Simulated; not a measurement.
# Charge state +3 of V_N in AlN (F-43m), part 2 of 2

Wanted: the geometry of V_N at charge +3 in AlN (F-43m), and the states that it brings. We take a cell of 54 host atoms with 1 N taken out.

Plane-wave PAW DFT, r2SCAN; relaxation and single points of a defect supercell at fixed charge in a uniform background.

So far: Starting point; Geometry, r2SCAN.

## 3. Single point on the relaxed structure

Level of this step: plane-wave PAW DFT, r2SCAN; single point of a charged defect supercell on the structure relaxed with r2SCAN; PAW set soft_1.

Defect states can disperse in a cell of this size, so the energy is taken again at a 2×2×2 shifted mesh, on the relaxed structure. This run also reports how far each state near the gap is spread.

The sampling is now a 2×2×2 shifted mesh.

The input, qp3.point/input.yaml:

```yaml
crystal:
  checkpoint: "../qp3.relax.run"
  host: checkpoint
total_charge: 3
basis:
  ecutwfc: 500
  xc_grid: 2
hamiltonian:
  xc: r2scan
  pseudopotentials: { kind: paw, paw: { folder: soft_1 } }
kpoints:
  mp_grid: { grid: [2, 2, 2], shift: [0.5, 0.5, 0.5] }
scf:
  occupations: { method: fermi_dirac, width: 0.01 }
  max_iter: 80
output:
  forces: true
  eigenvalues: true
  charged_corrections:
    epsilon: 4.64
    static_epsilon: 8.51
    defect_position: [0.416667, 0.416667, 0.416667]
  eigenstates: { localisation: true }
  populations: true
checkpoint:
  read: "../qp3.relax.run"
  write: "../qp3.point.run"
  compress: false
  write_wavefunctions: false
  write_every: 100000
```

The run is started by

```
$ dft run input.yaml --threads 4 --pin off --max-ram 7536MiB --backend cpu --events-out ev --progress --plain --runs-dir out
```

Numbers of over 12 decimals in the logs are rounded to 6 here.

The log of the run:

```text
[...]
crystal.checkpoint: the structure is that of <dir>, a `relax` run, at its step 7: its result, under r2scan at a charge of 3 e; 53 atoms read, 0 with a starting moment; crystal.structure_sha256 for this input is
[...]
Crystal: 53 atoms, lattice volume = 588.824 Å³
Basis set: ecut = 500 eV, 15065 PW (Γ), exchange–correlation on 144×144×144 points (8 copies of the dense FFT grid, shifted against one another)
Bands: 157, of which v1, the nominal top of the filled ones, is band 104 counted from 1 (103 counted from 0)
Symmetry: 1 space group operations
[...]
k-points: 4 of 8 (time reversal used)
[...]
SCF iter   7: F=-24700.711014 eV  HF=-24700.711014 eV  |F-HF|=1.02e-8  |Δ(HF+E_count)|=   6.19e-8  Δρ=2.00e-6  dr2=2.62e-8  dr2_τ=2.25e-9  ethr=4.81e-11  ⟨swp⟩=13.8  Hψ=3642  notcnv=0
SCF 1 converged in 7 iterations: F = -24700.711014 eV  dr2 = 2.62e-8
[...]
SCF converged after 7 iterations
Free energy (F): -24700.711014 eV
[...]
Internal energy: -24700.711014 eV  (E = F + TS)
E sigma→0 (E₀):  -24700.711014 eV
Fermi energy:    7.066866 eV
[...]
--- Forces (eV/Å), atoms counted from 1 ---
  atom   1  Al     0.02711406     0.02590565     0.02292009
  atom   2  N     -0.03642805    -0.03790029    -0.03850719
  [... 19 atoms left out ...]
  atom  22  N     -0.05297326     0.05191611    -0.04745000
  [... 4 atoms left out ...]
  atom  27  Al     0.03884163     0.04214252     0.03480974
  atom  28  Al     0.02722294     0.03211013     0.08054314
  atom  29  N     -0.05157264    -0.05473322    -0.02837301
  [... 2 atoms left out ...]
  atom  32  Al     0.03234006     0.08227337     0.02953306
  atom  33  N     -0.05565895    -0.02741841    -0.05183558
  [... 5 atoms left out ...]
  atom  39  N     -0.01952110    -0.03470814    -0.06729525
  [... 3 atoms left out ...]
  atom  43  N     -0.02163910    -0.06315380    -0.03062803
  atom  44  Al     0.07949277     0.03099220     0.02997855
  atom  45  N     -0.02410875    -0.05844276    -0.05740825
  [... 8 atoms left out ...]
  max |Σ_I F_I| component: 8.34e-3 eV/Å
--- Charged-cell corrections in eV (Makov–Payne, q = +3.000 e, ε = 4.640 of the electrons, 8.510 with the ions) ---
[...]
E_corr1          = +4.812354  (monopole, q²α_M/2εL)
  F Makov-Payne    = n/a  (the rows are of the electrons' constant alone; dft place-levels tells what screens the charge)
[...]
--- Band table (eV) ---
[...]
[... further k-points left out ...]
--- Löwdin populations: 53 sites ---
  site symbol       q [e]
     0     Al      1.8728
     1      N      5.9902
  [... 19 atoms left out ...]
    21      N      5.9972
  [... 4 atoms left out ...]
    26     Al      1.8384
    27     Al      1.8383
    28      N      5.9966
  [... 2 atoms left out ...]
    31     Al      1.8383
    32      N      5.9966
  [... 5 atoms left out ...]
    38      N      5.9976
  [... 3 atoms left out ...]
    42      N      5.9975
    43     Al      1.8383
    44      N      5.9966
  [... 8 atoms left out ...]
  spilling = 0.007790 (of n_electrons = 208.000000)
```

Elapsed: 44 s, on 4 threads of Arm Neoverse V1, shared host; peak memory 2.5 GiB; 2.8 min of CPU time.

Under r2SCAN at a 2×2×2 shifted mesh the largest force component on this structure is 0.08 eV/Å.

States next to the filling edge at the first k-point, on the run's own zero (eigenstates.tsv). The participation number counts the atoms that a state is spread over, of 53; bands count from 0.

| spin | band | energy (eV) | occupation | participation | largest share on | share |
| --- | --- | --- | --- | --- | --- | --- |
| both | 98 | 5.773 | 2.00 | 24.6 | N37 | 0.09 |
| both | 99 | 5.773 | 2.00 | 24.7 | N14 | 0.10 |
| both | 100 | 5.865 | 2.00 | 22.7 | N4 | 0.09 |
| both | 101 | 5.865 | 2.00 | 22.7 | N8 | 0.08 |
| both | 102 | 6.121 | 2.00 | 20.9 | N51 | 0.09 |
| both | 103 | 6.121 | 2.00 | 20.9 | N47 | 0.08 |
| both | 104 | 8.006 | 0.00 | 10.5 | Al28 | 0.15 |
| both | 105 | 10.556 | 0.00 | 36.8 | Al27 | 0.06 |
| both | 106 | 10.921 | 0.00 | 32.4 | Al28 | 0.08 |
| both | 107 | 10.921 | 0.00 | 32.4 | Al44 | 0.08 |
| both | 108 | 11.029 | 0.00 | 25.6 | Al27 | 0.13 |

Under r2SCAN at the first k-point of a 2×2×2 shifted mesh, the highest filled state is spread over 21 of 53 atoms, and the lowest empty one, 1.88 eV above it, is spread over 11 of 53 atoms.

Valence electrons by atom (Löwdin), nearest atoms first, with the excess over far atoms of the same element, which can also hold differences between inequivalent host sites (the log counts sites from 0):

| atom | distance from the centre (Å) | electrons | excess |
| --- | --- | --- | --- |
| Al44 | 2.32 | 1.838 | -0.041 |
| Al32 | 2.32 | 1.838 | -0.041 |
| Al28 | 2.32 | 1.838 | -0.041 |
| Al27 | 2.33 | 1.838 | -0.041 |
| N45 | 3.13 | 5.997 | -0.008 |
| N29 | 3.13 | 5.997 | -0.008 |
| N43 | 3.13 | 5.998 | -0.007 |
| N33 | 3.13 | 5.997 | -0.008 |

From the caveats of place-levels on the r2SCAN run of this state at a 2×2×2 shifted mesh, each cut to its opening words:

- charge +3: it parts from the run that its charge is read beside by 3 carriers, of which the mean alone is read, by its potential at epsilon 4.64, taken for that of held [...]
- charge +3: its alignment with the host at atomic sites is doubtful: the mean over the far sites moves by -0.3850 eV from their farther parts to their nearer, more than [...]
- charge +3: its displacements don't fall off away from the defect: farther atoms stand 0.012 Å off the host's places

## 4. Results

| Quantity | Value |
| --- | --- |
| charge | +3 |
| total moment | none, the run has no spin polarisation |
| energy gained in the first finished relaxation of this state as set up | 3.60 eV, from the randomly displaced start |
| largest displacement from the ideal sites | 0.41 Å |
| atoms nearest to the centre | Al 2.32, Al 2.32, Al 2.32, Al 2.33, N 3.13, N 3.13, N 3.13, N 3.13, N 3.13, N 3.13, N 3.14, N 3.14, N 3.14, N 3.14 Å |
| highest filled state at the first k-point | spread over 21 of 53 atoms |
| lowest empty state at the first k-point | 1.88 eV above it, spread over 11 of 53 atoms |

In words: At charge +3 the cell relaxes by 3.60 eV from its start (a figure that depends in part on that start) in its first finished relaxation; after the last one (r2SCAN) atoms stand up to 0.41 Å from the ideal sites; at the first k-point the highest filled state is spread over 21 of 53 atoms and the lowest empty one lies 1.88 eV above it. place-levels (r2SCAN) holds charge +3 at 0 μB, and puts (+3/+2) at -0.01 eV above the valence top, with a gap of 3.88 eV. The energy fell by 3.601 eV from the randomly displaced start; against the sites as typed, Al27 ends farthest off, by 0.41 Å, once the mean shift is taken out. Against a neutral run at the same places, place-levels reads the difference in charge as narrow (1.21 Å where it is widest against the cell, wide from 1.33 Å); the carrier so read can be that of either run. Limits: r2SCAN makes the gap too small and tends to spread out bound carriers.

[Logs are printed without paths, hosts, clocks, repeated set-up lines and the standing remarks that a program may print on its own settings, such as how far it seeks lower states.]

[Hosts, paths, dates, database ids (printed as entryN), source tags and the programs' standing remarks are cut or masked in the printed files.]

[A defect's name tells the site on which it was built; relaxed atoms can leave that site.]

[For some hosts the program warned that the k-mesh of the response run may be too coarse for force constants and the static dielectric constant; such warnings are not shown here.]
